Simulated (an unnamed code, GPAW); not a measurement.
# PbI2 (model structure): what the settings do to the optical spectrum

How far do the settings move the optical read-outs of PbI2 (model structure)? The cell was made here by substitution or stacking, whether or not such a phase is known. The cell is first relaxed with the unnamed code.

Calculated with GPAW 26.7.0; DFT, revPBE, plane-wave PAW (GPAW data sets), scalar-relativistic, RPA, optical limit.

## 1. The structure

The cell holds 3 atoms: 1 Pb and 2 I. Its edges and angles: a = 4.373 Å, b = 4.373 Å, c = 30.989 Å, α = 90.0°, β = 90.0°, γ = 120.0°. All Ge replaced by Pb in a single layer of GeI2. Vacuum lies along c. The height across the vacuum is the one that the program set for its solve, not the one typed.

## 2. Relaxation

Spectra hang on bond lengths, so the cell is first brought to its minimum.

This step: DFT, revPBE, plane-wave PAW, default files, scalar-relativistic, relaxation (unnamed code).

The input, input.yaml:

```yaml
crystal:
  lattice:
    - [4.3728191019, 0.0, 0.0]
    - [-2.1864095509, 3.7869724284, 0.0]
    - [0.0, 0.0, 19.395]
  atoms:
    - { symbol: Pb, position: [0.3333333333, 0.6666666667, 0.5] }
    - { symbol: I, position: [0.0, 0.0, 0.59266836] }
    - { symbol: I, position: [0.6666666667, 0.3333333333, 0.40733164] }
  periodic: [true, true, false]
kpoints:
  mp_grid: { grid: [6, 6, 1] }
scf:
  occupations: { method: fermi_dirac, width: 0.05 }
hamiltonian:
  xc: revpbe
output:
  forces: true
  stress: true
relax:
  f_tol: 0.02
  max_steps: 50
  cell: {}
```

Command:

```console
dft run input.yaml --threads 1 --pin off --max-ram 4096MiB --backend cpu --events-out ev --progress --plain --runs-dir out
```

Numbers of over 12 decimals in the logs are rounded to 6 here.

The log of the run:

```text
[...]
F+E_penalty+E_count = -26958.27822168 eV   max|allowed force component| = 1.331e-2 eV/Å   (the final SCF, on the basis selected at the relaxed cell)
  cell:  # Å, volume = 609.1044 Å³
    - [4.764039, -3.145023821208503e-11, 0]
    - [-2.382019, 4.125779, 0]
    - [0, 0, 30.9892113688]
  atoms:
    - { symbol: Pb, position: [0.333333, 0.666667, 0.312931] }
    - { symbol: I, position: [-2.3343429780430346e-19, 2.334342977989656e-19, 0.372471] }
    - { symbol: I, position: [0.666667, 0.333333, 0.253392] }
[key lines of the parts left out:]
SCF converged after 10 iterations
Free energy (F): -26958.278222 eV
Fermi energy:    -5.145713 eV
P = ½ c Tr σ = 0.0297 N/m
```

Run time: 32 s. Hardware: 1 thread of Arm Neoverse V2, shared host; peak memory 0.65 GiB.

With the open boundary the program solves in a cell lengthened to 31.0 Å along the normal; volumes below are of that cell.

Step by step:

```csv
step,energy less that of the first step (eV),largest force component (eV/Å),volume (Å³)
1,0.0000,1.1413,513.17
2,-0.3249,0.1302,527.47
3,-0.3891,0.0001,550.91
4,-0.4388,0.0599,594.00
5,-0.4424,0.0134,609.10
6*,-0.4450,0.0133,609.10
```

Relaxation steps marked * repeat the geometry before them on a plane-wave basis chosen anew for their cell, so energy and pressure can jump there.

The run keeps the 12 symmetry operations that it works with, so distortions that break them were not tested.

```csv
cell as run,before,after,change
a (Å),4.373,4.764,+8.9 %
b (Å),4.373,4.764,+8.9 %
```

The atoms that moved most (Å, along periodic axes as changes of fractional coordinates times the final cell, across vacuum about the mean position):

```csv
atom,dx,dy,dz,length
I3,0.000,0.000,-0.048,0.048
I2,0.000,0.000,0.048,0.048
```

The relaxed structure:

```xyz
3
Lattice="4.7640 0.0000 0.0000 -2.3820 4.1258 0.0000 0.0000 0.0000 30.9892" Properties=species:S:1:pos:R:3
Pb    0.0000    2.7505    9.6975
I     0.0000    0.0000   11.5426
I     2.3820    1.3753    7.8524
```

The relaxation ends with a largest force component of 0.013 eV/Å.

## 3. Ground state

The self-consistent density comes first; it also tells whether there is a gap, which decides the occupations and the need for a Drude term.

This step: DFT, revPBE, plane-wave PAW (GPAW data sets), scalar-relativistic, ground state (GPAW 26.7.0).

The cell differs from the one that the last finished run ended in (c 30.989 → 19.395 Å).

The input, gs.py:

```python
from ase import Atoms
from ase.dft.bandgap import bandgap
from gpaw import GPAW, PW, FermiDirac

atoms = Atoms(['Pb', 'I', 'I'],
              cell=[[4.764038769715, -0.000000000029, 0.000000000000],
                    [-2.382019384832, 4.125778599202, 0.000000000000],
                    [0.000000000000, 0.000000000000, 19.395000000000]],
              scaled_positions=[[0.333333333333, 0.666666666667, 0.500000000000],
                                [1.000000000000, 0.000000000000, 0.595131607500],
                                [0.666666666667, 0.333333333333, 0.404868392500]],
              pbc=[True, True, False])
atoms.calc = GPAW(mode=PW(450), xc='revPBE', kpts={'size': (6, 6, 1), 'gamma': True},
                  occupations=FermiDirac(0.05), maxiter=150, txt='gs.txt')
print('energy (eV)', atoms.get_potential_energy())
print('Fermi level (eV)', atoms.calc.get_fermi_level())
print('valence electrons', atoms.calc.get_number_of_electrons())
print('gap (eV)', bandgap(atoms.calc, output=None)[0])
print('direct gap (eV)', bandgap(atoms.calc, direct=True, output=None)[0])
atoms.calc.write('gs.gpw')
```

Command:

```console
OMP_NUM_THREADS=1 python gs.py
```

The log of the run:

```text
__  _  _
 | _ |_)|_||  |
 |__||  | ||/\| - 26.7.0

Versions:
  Python: 3.12.14
  ASE:    3.29.0
  Numpy:  2.5.5
  Scipy:  1.18.1
  Libxc:  7.0.0

Input parameters:
  mode=PW(ecut=450.000000),
  kpts=MonkhorstPack(size=(6, 6, 1), gamma=True),
  maxiter=150,
  occupations=Occupations(name='fermi-dirac', width=0.05, fixmagmom=False),
  xc=XC(name='revPBE')

Diagonalizing LCAO Hamiltonian
Converting LCAO to pw mode

[...]
|         15 |        -0.126 |     0.000 |
|         16 |        -0.126 |     0.000 |

Gap: 2.569 eV
Transition (v -> c):
  (s=0, k=2, n=13, [0.33, -0.17, 0.00]) -> (s=0, k=0, n=14, [0.00, 0.00, 0.00])
Direct/indirect transitions are different
Direct gap: 2.898 eV
Transition at: (s=0, k=0, n=13, [0.00, 0.00, 0.00])
vacuum-level: 2.923  # V

--- standard output ---
energy (eV) -8.147784
Fermi level (eV) -2.045798
valence electrons 28.0
gap (eV) 2.569207
direct gap (eV) 2.898073
[key lines of the parts left out:]
Converged in 9 steps
Free energy:      -8.147784
dipole moment: (-12.346776, -19.780404, 0.000183)  # |e|*Ang
```

Read-outs, printed or worked out from the files:

| Item | Value |
| --- | --- |
| energy | -8.148 eV |
| Fermi energy | -2.046 eV |
| gap on the k-mesh | 2.569 eV |
| direct gap on the mesh | 2.898 eV |
| electrons | 28 |

There is a gap, 2.57 eV on this mesh (points off the mesh can give less), so no carriers' term is needed.

## 4. Bands for the response

At the fixed density, many empty bands are solved on the mesh of the response, since the spectrum sums over them.

This step: DFT, revPBE, plane-wave PAW (GPAW data sets), scalar-relativistic, bands at fixed density (GPAW 26.7.0).

The input, nscf.py:

```python
from ase.dft.bandgap import bandgap
from gpaw import GPAW, FermiDirac

calc = GPAW('gs.gpw').fixed_density(kpts={'size': (16, 16, 1), 'gamma': True}, nbands=72, convergence={'bands': 66},
                                    occupations=FermiDirac(0.001), txt='nscf.txt')
print('gap (eV)', bandgap(calc, output=None)[0])
print('direct gap (eV)', bandgap(calc, direct=True, output=None)[0])
print('top band over the Fermi level (eV)', min(calc.get_eigenvalues(kpt=k)[65] for k in range(len(calc.get_ibz_k_points()))) - calc.get_fermi_level())
calc.write('full.gpw', mode='all')
```

Command:

```console
OMP_NUM_THREADS=1 python nscf.py
```

The log of the run:

```text
Diagonalizing LCAO Hamiltonian
Converting LCAO to pw mode
convergence criteria:
- Maximum integral of absolute [eigenst]ate change: 4e-08 eV^2 / valence electron
maximum number of iterations: 150

SCF iterations
|iter     |      energy | eigst |  dens |
|iter:   1||             | +3.66 |       |
|iter:   2||             | +2.27 |       |
|iter:   3||             | +1.43 |       |
[...]
|iter:  26||             | -6.95 |       |
|iter:  27||             | -7.18 |       |
|iter:  28||             | -7.44c|       |
SCF steps: 28
  __  _  _
 | _ |_)|_||  |
 |__||  | ||/\| - 26.7.0

Versions:
  Python: 3.12.14
  ASE:    3.29.0
  Numpy:  2.5.5
  Scipy:  1.18.1
  Libxc:  7.0.0

Input parameters:
  mode=PW(ecut=450.000000),
  convergence={'bands': 66},
  gpts=array([24, 24, 96]),
  kpts=MonkhorstPack(size=(16, 16, 1), gamma=True),
  maxiter=150,
  nbands=72,
  occupations=Occupations(name='fermi-dirac', width=0.001, fixmagmom=False),
  parallel={},
  xc=XC(name='revPBE')

--- standard output ---
gap (eV) 2.560069
direct gap (eV) 2.882343
top band over the Fermi level (eV) 16.354642
```

This step gave:

```
gap on the k-mesh      : 2.560 eV
direct gap on the mesh : 2.882 eV
```

## 5. Dielectric function, RPA

Local fields let the induced charge screen the field inside the cell, which as a rule lowers ε, most along directions where the density is uneven.

This step: DFT, revPBE, plane-wave PAW (GPAW data sets), scalar-relativistic, RPA, optical limit (GPAW 26.7.0).

The input, df.py:

```python
from gpaw.response.df import DielectricFunction

df = DielectricFunction('full.gpw', frequencies={'type': 'nonlinear', 'domega0': 0.03, 'omega2': 8},
                        ecut=50,
                        eta=0.15,
                        nbands=66,
                        truncation='2D',
                        txt='df.txt')
for direction in ['x', 'z']:
    df.get_polarizability(xc='RPA', direction=direction, filename=f'df_{direction}.csv')
```

Command:

```console
OMP_NUM_THREADS=1 python df.py
```

The log of the run:

```text
Using integrator: PointIntegrator
NonLinearFrequencyDescriptor(from 0.000 to 35.271 eV, 417 points)
Nonperiodic BCs:  [False False  True]
Using integrator: PointIntegrator
NonLinearFrequencyDescriptor(from 0.000 to 35.271 eV, 417 points)
Nonperiodic BCs:  [False False  True]

Calculating chi0 body with:
    Ground state adapter containing:
    Number of spins: 1
    Number of kpoints: 256
    Number of irreducible kpoints: 30
    Number of completely occupied states: 14
    Number of partially occupied states: 14

    Linear response parametrization:
    q_c: [0.0, 0.0, 0.0]
[...]
Calculating chi0 optical extensions with:
    Ground state adapter containing:
    Number of spins: 1
    Number of kpoints: 256
    Number of irreducible kpoints: 30
    Number of completely occupied states: 14
    Number of partially occupied states: 14

    Linear response parametrization:
    Number of frequency points: 417
    Planewave cutoff: 50.0
    Number of bands: 66
    Number of planewaves: 317
    Broadening (eta): 0.15
Integrating chi0 head and wings.

Symmetries of q_c:
    Direct symmetries (Uq -> q): 6
    Indirect symmetries (TUq -> q): 6
In total 12 allowed symmetries.

30 groups of equivalent kpoints. 88.28125% reduction.

Integral kind: spectral function wings
```

Numbers from this step:

| Quantity | Value |
| --- | --- |
| static polarisability along x | 2.475 Å |
| strongest absorbance peak | 4.192 eV |
| peak absorbance | 15.59 % |

The absorbance of the free sheet, E ∥ x has structure finer than the step of the table below, so its rows give means over 0.5 eV, whole bins alone (the curve runs from 0 to 15.0 eV). Peaks (eV: height): 4.20: 15.6, 8.21: 6.63, 11.87: 8.47.

Values under the direct gap are tails of Lorentzian lines. Absorbance of the free sheet, E ∥ x against photon energy; means over each step:

photon energy (eV), absorbance of the free sheet, E ∥ x (%) and a bar:
```
      0.5        0.0 
      1.0        0.0 
      1.5        0.1 
      2.0        0.2 
      2.5        0.5 #
      3.0        2.5 #####
      3.5        8.7 ##################
      4.0       14.8 ##############################
      4.5       14.1 #############################
      5.0       11.4 #######################
      5.5        3.6 #######
      6.0        1.7 ###
      6.5        2.0 ####
      7.0        2.6 #####
      7.5        4.0 ########
      8.0        6.4 #############
      8.5        6.0 ############
      9.0        5.1 ##########
      9.5        5.0 ##########
     10.0        5.1 ##########
     10.5        5.3 ###########
     11.0        4.7 ##########
     11.5        5.7 ############
     12.0        6.9 ##############
     12.5        4.1 ########
     13.0        3.4 #######
     13.5        2.9 ######
     14.0        3.0 ######
     14.5        3.2 ######
```

## 6. Fewer bands

Transitions reach only as high as the empty bands summed, and the bands left out also lower the static response.

df.py: that of step 5 with these lines changed.

```diff
@@ -5,6 +5,6 @@
                         eta=0.15,
-                        nbands=66,
+                        nbands=31,
                         truncation='2D',
                         txt='df.txt')
-for direction in ['x', 'z']:
+for direction in ['x']:
     df.get_polarizability(xc='RPA', direction=direction, filename=f'df_{direction}.csv')
```

Command:

```console
OMP_NUM_THREADS=1 python df.py
```

The log of the run:

```text
Using integrator: PointIntegrator
NonLinearFrequencyDescriptor(from 0.000 to 27.292 eV, 378 points)
Nonperiodic BCs:  [False False  True]
Using integrator: PointIntegrator
NonLinearFrequencyDescriptor(from 0.000 to 27.292 eV, 378 points)
Nonperiodic BCs:  [False False  True]

Calculating chi0 body with:
    Ground state adapter containing:
    Number of spins: 1
    Number of kpoints: 256
    Number of irreducible kpoints: 30
    Number of completely occupied states: 14
    Number of partially occupied states: 14

    Linear response parametrization:
    q_c: [0.0, 0.0, 0.0]
[...]
Calculating chi0 optical extensions with:
    Ground state adapter containing:
    Number of spins: 1
    Number of kpoints: 256
    Number of irreducible kpoints: 30
    Number of completely occupied states: 14
    Number of partially occupied states: 14

    Linear response parametrization:
    Number of frequency points: 378
    Planewave cutoff: 50.0
    Number of bands: 31
    Number of planewaves: 317
    Broadening (eta): 0.15
Integrating chi0 head and wings.

Symmetries of q_c:
    Direct symmetries (Uq -> q): 6
    Indirect symmetries (TUq -> q): 6
In total 12 allowed symmetries.

30 groups of equivalent kpoints. 88.28125% reduction.

Integral kind: spectral function wings
```

This step gave:

| Property | Result |
| --- | --- |
| static polarisability along x | 2.455 Å |
| strongest absorbance peak | 4.202 eV |
| peak absorbance | 15.40 % |

The runs together. The absorbance of the free sheet by photon energy; read off at these points:

```csv
photon energy (eV),base run (%),fewer bands (%)
0.00,0,0
0.50,0.00616,0.00614
1.00,0.0272,0.0271
1.50,0.0734,0.0730
2.00,0.176,0.175
2.50,0.460,0.455
3.00,2.24,2.21
3.50,8.66,8.50
4.00,15.2,15.0
4.20,15.6,15.4
4.50,14.1,14.1
5.00,12.8,13.5
5.50,3.30,3.59
6.00,1.62,1.71
6.50,2.03,2.06
7.00,2.73,2.76
7.50,3.88,-
8.00,6.50,-
8.21,6.63,-
8.50,6.13,-
9.00,5.04,-
9.50,4.99,-
10.00,5.12,-
10.50,5.50,-
11.00,4.66,-
11.50,5.39,-
11.87,8.42,-
12.00,6.96,-
12.50,4.00,-
13.00,3.46,-
13.50,2.87,-
14.00,2.93,-
14.50,3.15,-
```

The static polarisability goes from 2.48 to 2.45 Å and the strongest peak goes from 4.19 to 4.20 eV.

## 7. Local-field cutoff, 20 eV

Local fields come from the short-wavelength part of the response; the cutoff sets how many plane waves describe it.

The input, df.py:

```python
from gpaw.response.df import DielectricFunction

df = DielectricFunction('full.gpw', frequencies={'type': 'nonlinear', 'domega0': 0.03, 'omega2': 8},
                        ecut=20,
                        eta=0.15,
                        nbands=66,
                        truncation='2D',
                        txt='df.txt')
for direction in ['z']:
    df.get_polarizability(xc='RPA', direction=direction, filename=f'df_{direction}.csv')
```

Command:

```console
OMP_NUM_THREADS=1 python df.py
```

The log of the run:

```text
Using integrator: PointIntegrator
NonLinearFrequencyDescriptor(from 0.000 to 35.271 eV, 417 points)
Nonperiodic BCs:  [False False  True]
Using integrator: PointIntegrator
NonLinearFrequencyDescriptor(from 0.000 to 35.271 eV, 417 points)
Nonperiodic BCs:  [False False  True]

Calculating chi0 body with:
    Ground state adapter containing:
    Number of spins: 1
    Number of kpoints: 256
    Number of irreducible kpoints: 30
    Number of completely occupied states: 14
    Number of partially occupied states: 14

    Linear response parametrization:
    q_c: [0.0, 0.0, 0.0]
[...]
Calculating chi0 optical extensions with:
    Ground state adapter containing:
    Number of spins: 1
    Number of kpoints: 256
    Number of irreducible kpoints: 30
    Number of completely occupied states: 14
    Number of partially occupied states: 14

    Linear response parametrization:
    Number of frequency points: 417
    Planewave cutoff: 20.0
    Number of bands: 66
    Number of planewaves: 81
    Broadening (eta): 0.15
Integrating chi0 head and wings.

Symmetries of q_c:
    Direct symmetries (Uq -> q): 6
    Indirect symmetries (TUq -> q): 6
In total 12 allowed symmetries.

30 groups of equivalent kpoints. 88.28125% reduction.

Integral kind: spectral function wings
```

The local-field cutoff is low, so local fields may not be converged.

The Im polarisability per area has structure finer than the step of the table below, so its rows give means over 0.5 eV, whole bins alone (the curve runs from 0 to 15.0 eV). Peaks (eV: height): base run 7.10: 0.473, 11.25: 0.405, 13.86: 0.817; local-field cutoff, 20 eV 7.04: 0.469, 10.88: 0.389, 13.86: 0.835.

The runs together. Im polarisability per area against photon energy; means over each step:

```csv
photon energy (eV),base run (Å),"local-field cutoff, 20 eV (Å)"
0.5,4.3e-4,4.3e-4
1.0,8.8e-4,8.9e-4
1.5,0.00137,0.00140
2.0,0.00198,0.00203
2.5,0.00299,0.00312
3.0,0.00585,0.00638
3.5,0.00848,0.00949
4.0,0.0195,0.0220
4.5,0.0219,0.0219
5.0,0.0181,0.0177
5.5,0.0217,0.0216
6.0,0.0383,0.0395
6.5,0.110,0.128
7.0,0.393,0.407
7.5,0.235,0.217
8.0,0.237,0.226
8.5,0.181,0.177
9.0,0.201,0.198
9.5,0.235,0.233
10.0,0.336,0.328
10.5,0.355,0.342
11.0,0.399,0.382
11.5,0.379,0.326
12.0,0.287,0.279
12.5,0.373,0.393
13.0,0.504,0.523
13.5,0.737,0.759
14.0,0.804,0.817
14.5,0.765,0.753
```

## 8. A changed input

In this try the input is made faulty on purpose, to show what that does.

The input, df.py:

```python
from gpaw.response.df import DielectricFunction

df = DielectricFunction('full.gpw', frequencies={'type': 'nonlinear', 'domega0': 0.03, 'omega2': 8},
                        ecut=50,
                        eta=0.15,
                        nbands=66,
                        txt='df.txt')
for direction in ['z']:
    df.get_dielectric_function(xc='RPA', direction=direction, filename=f'df_{direction}.csv')
```

Command:

```console
OMP_NUM_THREADS=1 python df.py
```

The log of the run:

```text
Using integrator: PointIntegrator
NonLinearFrequencyDescriptor(from 0.000 to 35.271 eV, 417 points)
Nonperiodic BCs:  [False False  True]
Using integrator: PointIntegrator
NonLinearFrequencyDescriptor(from 0.000 to 35.271 eV, 417 points)
Nonperiodic BCs:  [False False  True]

Calculating chi0 body with:
    Ground state adapter containing:
    Number of spins: 1
    Number of kpoints: 256
    Number of irreducible kpoints: 30
    Number of completely occupied states: 14
    Number of partially occupied states: 14

    Linear response parametrization:
    q_c: [0.0, 0.0, 0.0]
    Number of frequency points: 417
    Planewave cutoff: 50.0
    Number of bands: 66
    Number of planewaves: 317
    Broadening (eta): 0.15

Integrating chi0 body.

Symmetries of q_c:
    Direct symmetries (Uq -> q): 6
    Indirect symmetries (TUq -> q): 6
In total 12 allowed symmetries.

30 groups of equivalent kpoints. 88.28125% reduction.

Integral kind: spectral function

Calculating chi0 optical extensions with:
    Ground state adapter containing:
    Number of spins: 1
    Number of kpoints: 256
    Number of irreducible kpoints: 30
    Number of completely occupied states: 14
    Number of partially occupied states: 14

    Linear response parametrization:
    Number of frequency points: 417
    Planewave cutoff: 50.0
    Number of bands: 66
    Number of planewaves: 317
    Broadening (eta): 0.15
Integrating chi0 head and wings.

Symmetries of q_c:
    Direct symmetries (Uq -> q): 6
    Indirect symmetries (TUq -> q): 6
In total 12 allowed symmetries.

30 groups of equivalent kpoints. 88.28125% reduction.

Integral kind: spectral function wings
```

The run finished. A setting was moved off its sound value on purpose, so it serves as a test and not as the result.

The fault put into the input: no Coulomb truncation for a sheet.

The cure is to go back to the base run's input.

[end of part 1 of 2]

[Machine, clock and banner lines and Python warnings are left out of the logs.]

[Logs are printed without paths, hosts, clocks, repeated set-up lines and the standing remarks that a program may print on its own settings, such as how far it seeks lower states.]

[Hosts, paths, dates, database ids (printed as entryN), source tags and the programs' standing remarks are cut or masked in the printed files.]
